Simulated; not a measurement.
**CeS (Fm-3m): phonons and vibrational spectra**

How does CeS (Fm-3m) vibrate, and is this structure a minimum?

Calculated with an electronic-structure code; DFT LDA+U, scalar-relativistic, plane waves, PAW.

## 1. The structure

Symmetry: Fm-3m, No. 225, cubic system. Conventional cell: a = 5.778 Å, b = 5.778 Å, c = 5.778 Å, α = 90.00°, β = 90.00°, γ = 90.00°. Nearest to Ce lie 6 S at 2.89 Å. S has 6 Ce at 2.89 Å nearest. Farther neighbours and most contacts between anions are not listed.

## 2. Rough relaxation

A rough relaxation comes first, because large forces or stress need no tight tolerances yet.

The input, input.yaml:

```yaml
crystal:
  lattice:
    - [0.0, 2.889, 2.889]
    - [2.889, 0.0, 2.889]
    - [2.889, 2.889, 0.0]
  atoms:
    - { symbol: Ce, position: [0.0, 0.0, 0.0] }
    - { symbol: S, position: [0.5, 0.5, 0.5] }
kpoints:
  mp_grid: { grid: [6, 6, 6] }
hamiltonian:
  xc: lda
  hubbard: { sites: [{ species: Ce, l: f, u_eff: 5.0 }] }
scf:
  occupations: { method: gaussian, width: 0.1 }
output:
  forces: true
  stress: true
  eigenvalues: true
relax:
  adjacent_minimum: "off"
  f_tol: 0.05
  max_steps: 80
  cell: { stress_tol: 0.5 }
```

Run with:

```bash
dft run input.yaml --threads 4 --pin off --max-ram 14336MiB --backend cpu --events-out ev --progress --plain --runs-dir out
```

Numbers of over 12 decimals in the logs are rounded to 6 here.

What it wrote:

```text
The last accepted step is kept in <dir> (removed where the run ends without a failure and the disk answers)
Ce: projections on atomic orbitals take those of the free atom [Kr 4d10] 4f1 5s2 5p6 5d1 6s2, of charge +0.00 (hamiltonian.pseudopotentials.projection_atoms); the dataset's partial waves leave at most 1.4e-5 of an orbital's norm unspanned inside its sphere
[...]
Occupation matrices written to <dir>
--- Relaxed structure (4 steps of the walk, 4 accepted, 1 SCFs on fresh bases) ---
  F+E_penalty+E_count = -7268.99416290 eV   max|allowed force component| = 8.546e-31 eV/Å   (the final SCF, on the basis selected at the relaxed cell)
  cell:  # Å, volume = 42.6947 Å³
    - [0, 2.774052, 2.774052]
    - [2.774052, 0, 2.774052]
    - [2.774052, 2.774052, 0]
  atoms:
    - { symbol: Ce, position: [0, 0, 0] }
    - { symbol: S, position: [0.5, 0.5, 0.5] }
[key lines of the parts left out:]
SCF converged after 4 iterations
Free energy (F): -7268.994163 eV
Fermi energy:    14.178169 eV
P = ⅓ Tr σ = -0.0387 GPa (-0.387 kbar)
```

Elapsed: 2.4 s, on 4 threads of Arm Neoverse V2, shared host; peak memory 0.33 GiB; 7.5 s of CPU time.

This run has no spin polarisation, although Ce can carry a moment.

The steps of the relaxation:

| step | energy less that of the first step (eV) | largest force component (eV/Å) | pressure (GPa) | volume (Å³) |
| --- | --- | --- | --- | --- |
| 1 | 0.0000 | 0.0000 | -10.18 | 48.23 |
| 2 | -0.1868 | 0.0000 | 3.28 | 41.51 |
| 3 | -0.1976 | 0.0000 | -0.73 | 42.97 |
| 4 | -0.1983 | 0.0000 | -0.04 | 42.69 |
| 5* | -0.1977 | 0.0000 | -0.04 | 42.69 |

Relaxation steps marked * repeat the geometry before them on a plane-wave basis chosen anew for their cell, so energy and pressure can jump there.

Forces are held to the 48 operations that the run works with; a distortion that breaks them can't arise in this run.

| conventional cell, symmetrised | before | after | change |
| --- | --- | --- | --- |
| a (Å) | 5.778 | 5.548 | -4.0 % |
| b (Å) | 5.778 | 5.548 | -4.0 % |
| c (Å) | 5.778 | 5.548 | -4.0 % |
| volume (Å³/atom) | 24.11 | 21.35 | -11.5 % |

The relaxed structure:

```xyz
2
Lattice="0.0000 2.7741 2.7741 2.7741 0.0000 2.7741 2.7741 2.7741 0.0000" Properties=species:S:1:pos:R:3 pbc="T T T"
Ce    0.0000    0.0000    0.0000
S     2.7741    2.7741    2.7741
```

Numbers from this step:

```
pressure          : -0.03866 GPa
volume per atom   : 21.35 Å³
gap on the k-mesh : 0 eV
```

In this step the volume went from 24.11 to 21.35 Å³/atom.

## 3. Bringing the structure to rest

Harmonic phonons are second derivatives at a point where the forces vanish, and they are wanted at zero stress, so atoms and cell are relaxed first.

input.yaml, the sections that differ from step 2:

```yaml
crystal:
  lattice:
    - [0.0, 2.7740516276, 2.7740516276]
    - [2.7740516276, 0.0, 2.7740516276]
    - [2.7740516276, 2.7740516276, 0.0]
  atoms:
    - { symbol: Ce, position: [0.0, 0.0, 0.0] }
    - { symbol: S, position: [0.5, 0.5, 0.5] }
kpoints:
  mp_grid: { grid: [14, 14, 14] }
output:
  forces: true
  stress: true
  eigenvalues: true
  write_density: true
  write_potential: true
  elf: true
  volumetric_format: npy
relax:
  adjacent_minimum: "off"
  f_tol: 0.005
  max_steps: 80
  cell: { stress_tol: 0.05 }
# hamiltonian, scf: as in step 2
```

What it wrote:

```text
[...]
Crystal: 2 atoms, lattice volume = 42.695 Å³
Basis set: ecut = 420 eV, 869 PW (Γ)
Bands: 13, of which v1, the nominal top of the filled ones, is band 9 counted from 1 (8 counted from 0)
Symmetry: 48 space group operations
[...]
k-points: 104 of 2744
[...]
SCF iter   1: F=—  HF=-7272.834630 eV  |F-HF|=—  |Δ(HF+E_count)|=         —  Δρ=2.01e-1  dr2=9.72e0  ethr=3.10e-3  ⟨swp⟩=5.1  Hψ=7856  notcnv=0
[...]
SCF iter  14: F=-7269.022198 eV  HF=-7269.022198 eV  |F-HF|=2.11e-8  |Δ(HF+E_count)|=   2.66e-9  Δρ=8.19e-6  dr2=2.52e-8  ethr=5.56e-10  ⟨swp⟩=5.2  Hψ=6280  notcnv=0
SCF 1, on 13 bands, converged in 14 iterations: F = -7269.022198 eV; the run's SCF on all bands comes behind
[...]
Bands: 19, of which v1, the nominal top of the filled ones, is band 9 counted from 1 (8 counted from 0)
[...]
SCF iter   2: F=-7269.022198 eV  HF=-7269.022198 eV  |F-HF|=1.45e-8  |Δ(HF+E_count)|=   2.26e-8  Δρ=5.74e-6  dr2=1.45e-8  ethr=1.42e-10  ⟨swp⟩=11.1  Hψ=13386  notcnv=0
SCF 2 converged in 2 iterations: F = -7269.022198 eV  dr2 = 1.45e-8
relax step   1: F+E_penalty+E_count = -7269.02219770 eV  Δ(F+E_penalty+E_count) = +0.000e0 eV  max|allowed force component| = 1.841e-30 eV/Å  Δτ_max = 0.0000 Å  P = -0.399 GPa  Ω = 42.695 Å³  (16 SCF iters, dr2 threshold 1.00e-7 eV, accepted)
Crystal: 2 atoms, lattice volume = 42.304 Å³
[...]
SCF iter   5: F=-7269.021981 eV  HF=-7269.021981 eV  |F-HF|=9.50e-9  |Δ(HF+E_count)|=   1.08e-6  Δρ=6.60e-6  dr2=1.30e-8  ethr=1.11e-9  ⟨swp⟩=8.3  Hψ=13579  notcnv=0
SCF 3 converged in 5 iterations: F = -7269.021981 eV  dr2 = 1.30e-8
[...]
relax step   2: F+E_penalty+E_count = -7269.02198101 eV  Δ(F+E_penalty+E_count) = +2.167e-4 eV  max|allowed force component| = 7.560e-31 eV/Å  Δτ_max = 0.0000 Å  P = +0.632 GPa  Ω = 42.304 Å³  energy of the carried Pulay correction = +5.657e-5 eV  (5 SCF iters, dr2 threshold 2.00e-7 eV, rejected (line search))
Crystal: 2 atoms, lattice volume = 42.543 Å³
[...]
SCF iter   8: F=-7269.022411 eV  HF=-7269.022411 eV  |F-HF|=1.36e-11  |Δ(HF+E_count)|=  5.28e-11  Δρ=2.11e-7  dr2=1.85e-11  ethr=1.00e-12  ⟨swp⟩=6.8  Hψ=8063  notcnv=0
SCF 4 converged in 8 iterations: F = -7269.022411 eV  dr2 = 1.85e-11
relax step   3: F+E_penalty+E_count = -7269.02241080 eV  Δ(F+E_penalty+E_count) = -2.131e-4 eV  max|allowed force component| = 1.762e-29 eV/Å  Δτ_max = 0.0000 Å  P = -0.004 GPa  Ω = 42.543 Å³  energy of the carried Pulay correction = +2.194e-5 eV  (8 SCF iters, accepted)
[...]
SCF iter   5: F=-7269.022389 eV  HF=-7269.022389 eV  |F-HF|=9.09e-13  |Δ(HF+E_count)|=  7.28e-12  Δρ=5.60e-8  dr2=8.45e-13  ethr=1.00e-12  ⟨swp⟩=5.4  Hψ=8067  notcnv=0
SCF 5 converged in 5 iterations: F = -7269.022389 eV  dr2 = 8.45e-13
relax step   4: F+E_penalty+E_count = -7269.02238882 eV  Δ(F+E_penalty+E_count) = +2.198e-5 eV  max|allowed force component| = 1.374e-29 eV/Å  Δτ_max = 0.0000 Å  P = -0.004 GPa  Ω = 42.543 Å³  stress off target by 4.05e-3 GPa  SCF on the basis re-selected at this cell (its energy is not comparable with the rows above)  (5 SCF iters)
[...]
SCF converged after 5 iterations
Free energy (F): -7269.022389 eV
[...]
Internal energy: -7269.008587 eV  (E = F + TS)
E sigma→0 (E₀):  -7269.015488 eV
Entropy (-TS):   -0.013802 eV (-6.901 meV/atom)
Fermi energy:    14.238734 eV
[...]
--- Stress (GPa, compression-positive) ---
       -0.004051      -0.000000      -0.000000
       -0.000000      -0.004051      -0.000000
       -0.000000      -0.000000      -0.004051
  P = ⅓ Tr σ = -0.0041 GPa (-0.041 kbar)
--- Band table (eV; the first three rows and the last of 104) ---
  k-point 0: bands = [... 5 lower, 10.8308, 10.8308, 10.8308, 13.8289, 13.8289, 13.8289, 14.6358, 14.8538, ... 6 higher]
  k-point 1: bands = [... 5 lower, 10.6098, 10.6727, 10.6727, 13.7971, 13.9096, 13.9096, 14.6962, 14.7711, ... 6 higher]
  k-point 2: bands = [... 5 lower, 10.0651, 10.2953, 10.2953, 13.7725, 14.1220, 14.1220, 14.7184, 14.7184, ... 6 higher]
  k-point 103: bands = [... 5 lower, 9.0823, 10.2278, 10.2340, 13.7045, 14.2712, 14.5973, 14.7749, 14.8240, ... 6 higher]
Occupation matrices written to <dir>
--- Relaxed structure (3 steps of the walk, 2 accepted, 1 SCFs on fresh bases) ---
[...]
cell:  # Å, volume = 42.5429 Å³
    - [0, 2.770760, 2.770760]
    - [2.770760, 0, 2.770760]
    - [2.770760, 2.770760, 0]
  atoms:
    - { symbol: Ce, position: [0, 0, 0] }
    - { symbol: S, position: [0.500000, 0.500000, 0.500000] }
```

Wall time 8.1 s (4 threads); peak memory 0.47 GiB; 29 s of CPU time.

Relaxation path:

| step | energy less that of the first step (eV) | largest force component (eV/Å) | pressure (GPa) | volume (Å³) |
| --- | --- | --- | --- | --- |
| 1 | 0.0000 | 0.0000 | -0.40 | 42.69 |
| 2 | 0.0002 | 0.0000 | 0.63 | 42.30 |
| 3 | -0.0002 | 0.0000 | 0.00 | 42.54 |
| 4* | -0.0002 | 0.0000 | 0.00 | 42.54 |

Relaxation steps marked * repeat the geometry before them on a plane-wave basis chosen anew for their cell, so energy and pressure can jump there. Relaxation step 2 was tried and not accepted.

Forces are held to the 48 operations that the run works with; a distortion that breaks them can't arise in this run.

| conventional cell, symmetrised | before | after | change |
| --- | --- | --- | --- |
| a (Å) | 5.548 | 5.542 | -0.1 % |
| b (Å) | 5.548 | 5.542 | -0.1 % |
| c (Å) | 5.548 | 5.542 | -0.1 % |
| volume (Å³/atom) | 21.35 | 21.27 | -0.4 % |

Final coordinates:

```xyz
2
Lattice="0.0000 2.7708 2.7708 2.7708 0.0000 2.7708 2.7708 2.7708 0.0000" Properties=species:S:1:pos:R:3 pbc="T T T"
Ce    0.0000    0.0000    0.0000
S     2.7708    2.7708    2.7708
```

Numbers from this step:

| Quantity | Value |
| --- | --- |
| pressure | -0.004051 GPa |
| volume per atom | 21.27 Å³ |

ELF in the ac plane of the conventional cell at fractional y = 0.000, with atoms of Ce and S within 0.2 Å of it. It is the smooth field of the valence electrons, not physical close to the nuclei.

Ten even steps from '_' (0.12) to '@' (0.85), each cell a mean:
```
==@@%%::==@@##::==@@##..++@@**
@@@@++__--%%@@%%@@@@**..--%%@@
++--..__..==******++::____::==
::::..______..::....____..::::
%%%%**::__--**%%##==..__==##%%
**@@%%--..##@@%%@@@@==..##@@%%
__**@@==--@@##__==@@**::##%%::
::##@@==::%%%%--**@@++..##@@==
%%@@%%--..**@@@@@@%%::..**@@@@
****==..__..--++==::____--++**
::..______..::::::::..____....
%%**::__::**%%%%%%##==__..++##
%%@@##..==@@@@**##@@**..==@@@@
..%%%%::==@@**__::%%##::**@@==
```
Columns run along a (5.5 Å), rows up along c (5.5 Å), edges of the conventional cell, whose origin can differ from the input's. Atoms in or near the plane, at fractional coordinates: Ce at (0.00, 0.00), Ce at (0.50, 0.50), S at (0.50, 0.00), S at (0.00, 0.50).

Valence density in the ac plane of the conventional cell at fractional y = 0.000, with atoms of Ce and S within 0.2 Å of it. It is the smooth field of the valence electrons, not physical close to the nuclei.

Values in e/Å³, 14 rows by 15 columns, each cell a mean:
```
-0.4  2.0  1.3  0.4  0.4  0.8  1.1  0.7  0.9  1.0  0.5  0.3  0.8  2.1  0.8
 2.1  1.6  0.7  0.2  0.2  0.5  0.8  1.0  1.0  0.6  0.3  0.2  0.4  1.2  2.0
 0.7  0.5  0.2  0.1  0.1  0.2  0.4  0.5  0.4  0.3  0.2  0.1  0.2  0.4  0.6
 0.3  0.3  0.2  0.1  0.1  0.2  0.3  0.4  0.3  0.2  0.1  0.1  0.1  0.2  0.3
 0.7  0.5  0.3  0.2  0.2  0.4  0.9  1.3  1.1  0.6  0.2  0.1  0.2  0.4  0.6
 1.0  1.0  0.6  0.3  0.3  1.0  2.1  1.9  2.1  1.6  0.5  0.2  0.4  0.8  1.1
 0.4  1.0  0.8  0.4  0.5  1.6  1.6 -2.6 -0.2  2.1  0.8  0.3  0.6  1.0  0.7
 0.7  1.1  0.7  0.3  0.4  1.4  2.0 -0.5  1.0  2.0  0.7  0.3  0.5  1.0  0.9
 1.0  0.8  0.5  0.2  0.3  0.7  1.7  2.1  1.9  1.1  0.4  0.2  0.3  0.7  1.0
 0.5  0.4  0.2  0.1  0.1  0.2  0.5  0.7  0.6  0.3  0.2  0.1  0.2  0.3  0.5
 0.4  0.3  0.2  0.1  0.1  0.2  0.3  0.3  0.3  0.2  0.1  0.1  0.1  0.2  0.3
 1.2  0.8  0.4  0.2  0.2  0.3  0.5  0.7  0.6  0.4  0.2  0.1  0.2  0.6  1.1
 1.9  2.0  1.0  0.3  0.3  0.6  1.0  1.0  1.1  0.8  0.4  0.3  0.6  1.6  2.1
-2.4  1.7  1.5  0.4  0.4  0.8  1.0  0.4  0.7  1.0  0.5  0.3  0.9  2.2 -0.4
```
Columns run along a (5.5 Å), rows up along c (5.5 Å), edges of the conventional cell, whose origin can differ from the input's. Atoms in or near the plane, at fractional coordinates: Ce at (0.00, 0.00), Ce at (0.50, 0.50), S at (0.50, 0.00), S at (0.00, 0.50).

Electrostatic potential energy in the ac plane of the conventional cell at fractional y = 0.000, with atoms of Ce and S within 0.2 Å of it. With pseudopotentials it is smooth inside the atoms' cores, unlike the true potential.

Ten even steps from '_' (-54 eV) to '@' (15 eV), each cell a mean:
```
__::++%%@@##======**@@@@##--__
--==##@@@@@@##++**%%@@@@%%++--
##%%@@@@@@@@@@@@@@@@@@@@@@%%##
@@@@@@@@@@@@@@%%%%@@@@@@@@@@@@
%%%%@@@@@@%%**++**##@@@@@@@@%%
==++%%@@%%**--..::==##@@@@##==
++==##@@%%==..____--**@@%%++==
====##@@%%++..____--##@@%%++==
++##@@@@@@##==----**%%@@@@%%**
@@@@@@@@@@@@%%####%%@@@@@@@@@@
%%@@@@@@@@@@@@@@@@@@@@@@@@@@%%
++**%%@@@@@@%%%%%%@@@@@@@@##**
..--**%%@@%%++====##@@@@##==::
__..++%%@@##==++==++%%@@**::__
```
Columns run along a (5.5 Å; values clipped at the 3rd and 97th percentile), rows up along c (5.5 Å), edges of the conventional cell, whose origin can differ from the input's. Atoms in or near the plane, at fractional coordinates: Ce at (0.00, 0.00), Ce at (0.50, 0.50), S at (0.50, 0.00), S at (0.00, 0.50).

In this step the volume went from 21.35 to 21.27 Å³/atom.

## 4. Tight relaxation

Phonons need a cell at rest on their own settings, so the relaxation is repeated with tight tolerances on forces and stress on the k mesh and occupations of the first response run.

The input, input.yaml:

```yaml
crystal:
  lattice:
    - [0.0, 2.7707604163, 2.7707604163]
    - [2.7707604163, 0.0, 2.7707604163]
    - [2.7707604163, 2.7707604163, 0.0]
  atoms:
    - { symbol: Ce, position: [0.0, 0.0, 0.0] }
    - { symbol: S, position: [0.5, 0.5, 0.5] }
kpoints:
  mp_grid: { grid: [16, 16, 16] }
hamiltonian:
  xc: lda
  hubbard: { sites: [{ species: Ce, l: f, u_eff: 5.0 }] }
scf:
  occupations: { method: methfessel_paxton, width: 0.2 }
output:
  forces: true
  stress: true
  eigenvalues: true
relax:
  adjacent_minimum: "off"
  f_tol: 0.001
  max_steps: 60
  cell: { stress_tol: 0.01 }
```

What it wrote:

```text
[...]
Crystal: 2 atoms, lattice volume = 42.543 Å³
Basis set: ecut = 420 eV, 869 PW (Γ)
Bands: 13, of which v1, the nominal top of the filled ones, is band 9 counted from 1 (8 counted from 0)
Symmetry: 48 space group operations
[...]
k-points: 145 of 4096
[...]
k-point 144: bands = [... 5 lower, 9.0391, 10.2631, 10.2631, 14.0688, 14.0688, 14.6065, 14.8047, 14.8047, ... 6 higher]
Occupation matrices written to <dir>
--- Relaxed structure (3 steps of the walk, 2 accepted, 1 SCFs on fresh bases) ---
[...]
cell:  # Å, volume = 42.4187 Å³
    - [0, 2.768062, 2.768062]
    - [2.768062, 0, 2.768062]
    - [2.768062, 2.768062, 0]
  atoms:
    - { symbol: Ce, position: [0, 0, 0] }
    - { symbol: S, position: [0.5, 0.5, 0.5] }
[key lines of the parts left out:]
SCF converged after 6 iterations
Free energy (F): -7269.009181 eV
Fermi energy:    14.292238 eV
P = ⅓ Tr σ = -0.0033 GPa (-0.033 kbar)
```

Elapsed: 11 s, on 4 threads; peak memory 0.51 GiB; 39 s of CPU time.

Little changed from the start: no atom moved by 0.005 Å and no cell edge by 0.1 %.

Numbers from this step:

- pressure: -0.003252 GPa
- volume per atom: 21.21 Å³

The forces vanish by symmetry and the pressure is -0.003 GPa, within the tolerances set. The cell now holds 21.21 Å³/atom.

## 5. Zone-centre response

The zone centre comes first: it holds the modes that light can see, as far as symmetry allows. No field response is asked, since the mesh shows no gap.

input.yaml, the sections that differ from step 4:

```yaml
crystal:
  lattice:
    - [0.0, 2.7680615378, 2.7680615378]
    - [2.7680615378, 0.0, 2.7680615378]
    - [2.7680615378, 2.7680615378, 0.0]
  atoms:
    - { symbol: Ce, position: [0.0, 0.0, 0.0] }
    - { symbol: S, position: [0.5, 0.5, 0.5] }
scf:
  occupations: { method: methfessel_paxton, width: 0.2 }
  convergence: { dr2_threshold: 1.0e-10 }
output:
  eigenvalues: true
phonons:
  method: dfpt
# kpoints, hamiltonian: as in step 4
# relax: removed
```

What it wrote:

```text
[...]
Crystal: 2 atoms, lattice volume = 42.419 Å³
Basis set: ecut = 420 eV, 869 PW (Γ), exchange–correlation on 54×54×54 points (8 copies of the dense FFT grid, shifted against one another)
Bands: 13, of which v1, the nominal top of the filled ones, is band 9 counted from 1 (8 counted from 0)
Symmetry: 48 space group operations
k-points: 349 of 4096 (irreducible under 8 space group operations, time reversal used)
[...]
SCF iter   1: F=—  HF=-7272.837458 eV  |F-HF|=—  |Δ(HF+E_count)|=         —  Δρ=2.01e-1  dr2=9.71e0  ethr=3.10e-3  ⟨swp⟩=4.9  Hψ=25312  notcnv=0
[...]
SCF iter  17: F=-7269.009189 eV  HF=-7269.009189 eV  |F-HF|=1.18e-11  |Δ(HF+E_count)|=   3.84e-8  S|Δr|=    0.00e0  Δρ=3.60e-7  dr2=3.21e-11  ethr=1.00e-12  ⟨swp⟩=1.7  Hψ=18402  notcnv=0
SCF 1, on 13 bands, converged in 17 iterations: F = -7269.009189 eV; the run's SCF on all bands comes behind
[...]
Bands: 19, of which v1, the nominal top of the filled ones, is band 9 counted from 1 (8 counted from 0)
[...]
SCF iter   1: F=—  HF=-7269.009180 eV  |F-HF|=—  |Δ(HF+E_count)|=         —  Δρ=5.94e-6  dr2=1.30e-8  ethr=1.88e-6  ⟨swp⟩=2.1  Hψ=112322  notcnv=0
automatic band count: the SCF goes on with 29 bands, as 19 were too few: they end inside the smearing window of the response
[...]
SCF iter   2: F=—  HF=-7269.009182 eV  |F-HF|=—  |Δ(HF+E_count)|=   1.57e-6  S|Δr|=    0.00e0  Δρ=7.54e-6  dr2=2.10e-8  ethr=7.25e-11  ⟨swp⟩=3.0  Hψ=16197  notcnv=0
[...]
SCF iter   6: F=-7269.009182 eV  HF=-7269.009182 eV  |F-HF|=1.82e-12  |Δ(HF+E_count)|=  5.46e-12  S|Δr|=    0.00e0  Δρ=7.20e-8  dr2=2.15e-12  ethr=1.00e-12  ⟨swp⟩=6.6  Hψ=32260  notcnv=0
SCF 2 converged in 6 iterations: F = -7269.009182 eV  dr2 = 2.15e-12
DFPT response loops at Γ: preconditioner auto → Kerker (q_TF=auto, 2.365 Å⁻¹) (partly filled bands, converged f_vac=0.004); β = 1.00, the filter's whole step (`scf.mixing.beta` (0.50) is not read by the response loops under this deck's `scf.mixing.preconditioner`; to damp them name `kerker` or `kerker_dos`, under which they read `scf.mixing.beta`, and type it under 1.00, their step now; both keys bind the ground state too); Broyden in place of MSR1
SCF converged after 23 iterations (17 of them on 13 bands)
[...]
Free energy (F): -7269.009182 eV
[...]
Internal energy: -7269.038150 eV  (E = F + TS)
E sigma→0 (E₀):  -7269.016424 eV
Entropy (-TS):   0.028968 eV (14.484 meV/atom)
Fermi energy:    14.292237 eV
[...]
--- Band table (eV; the first three rows and the last of 349) ---
  k-point 0: bands = [... 5 lower, 10.8702, 10.8702, 10.8702, 13.8666, 13.8666, 13.8666, 14.6193, 14.8914, ... 16 higher]
  k-point 1: bands = [... 5 lower, 10.6989, 10.7470, 10.7470, 13.8374, 13.9283, 13.9283, 14.6699, 14.8092, ... 16 higher]
  k-point 2: bands = [... 5 lower, 10.2593, 10.4389, 10.4389, 13.8019, 14.0951, 14.0951, 14.7448, 14.7448, ... 16 higher]
  k-point 348: bands = [... 5 lower, 9.0391, 10.2631, 10.2631, 14.0688, 14.0688, 14.6065, 14.8047, 14.8047, ... 16 higher]
Occupation matrices written to <dir>
--- Phonons (Γ-DFPT): 2 representative perturbations + reference, on 349 of 4096 k-points (Σ response iterations 20) ---
  k mesh reduced under 8 symmetry operations, with k and −k counted as one. Each operation leaves every solved perturbation unchanged. A smaller set is not considered because the run has a Hubbard term
  ASR residual: 3.544e-5 → 0.000e0 eV/Å²; symmetrization residual: 4.388e-9 eV/Å²
  ASR residual per site (eV/Å²): 3.54e-5 9.63e-6
  Γ frequencies (cm⁻¹): 0.00 0.00 0.00 296.96 296.96 296.96
  non-analytic LO–TO correction: not included (Born effective charges unavailable; polar crystals: no LO–TO splitting at Γ)
```

Wall time 53 s (4 threads); peak memory 1.3 GiB.

In the SCF lines HF is the Harris–Foulkes energy and dr2 the Hartree energy of the density residual, in eV; the loop may stop once dr2 is under the threshold and the program's other checks hold. Hψ counts applications of the Hamiltonian.

This step gave:

* sum-rule residual before enforcement: 3.54e-5 eV/Å²
* point group: m-3m
* highest optical mode at the zone centre (no LO-TO term): 297.0 cm⁻¹
* lowest optical zone-centre mode: 297.0 cm⁻¹

Patterns of degenerate modes are one choice out of their space. Modes at Γ, with each element's share of the kinetic energy:

| mode | frequency (cm⁻¹) | symmetry | Ce % | S % |
| --- | --- | --- | --- | --- |
| 1 | 0.0 | acoustic | 81 | 19 |
| 2 | 0.0 | acoustic | 81 | 19 |
| 3 | 0.0 | acoustic | 81 | 19 |
| 4 | 297.0 | T1u | 19 | 81 |
| 5 | 297.0 | T1u | 19 | 81 |
| 6 | 297.0 | T1u | 19 | 81 |

Displacements in mode 6 (297.0 cm⁻¹), the largest set to 1:
```
Ce1  0.00 -0.23  0.01
S2   0.00  1.00 -0.03
```

Before it was imposed, the acoustic sum rule was missed by 3.5e-5 eV/Å². Small misses are needed for a sound result but don't prove that mesh and cutoff are converged. The lowest optical mode is real, 297 cm⁻¹.

(Continued in part 2 of 2.)

[Logs are printed without paths, hosts, clocks, repeated set-up lines and the standing remarks that a program may print on its own settings, such as how far it seeks lower states.]

[Hosts, paths, dates, database ids (printed as entryN), source tags and the programs' standing remarks are cut or masked in the printed files.]
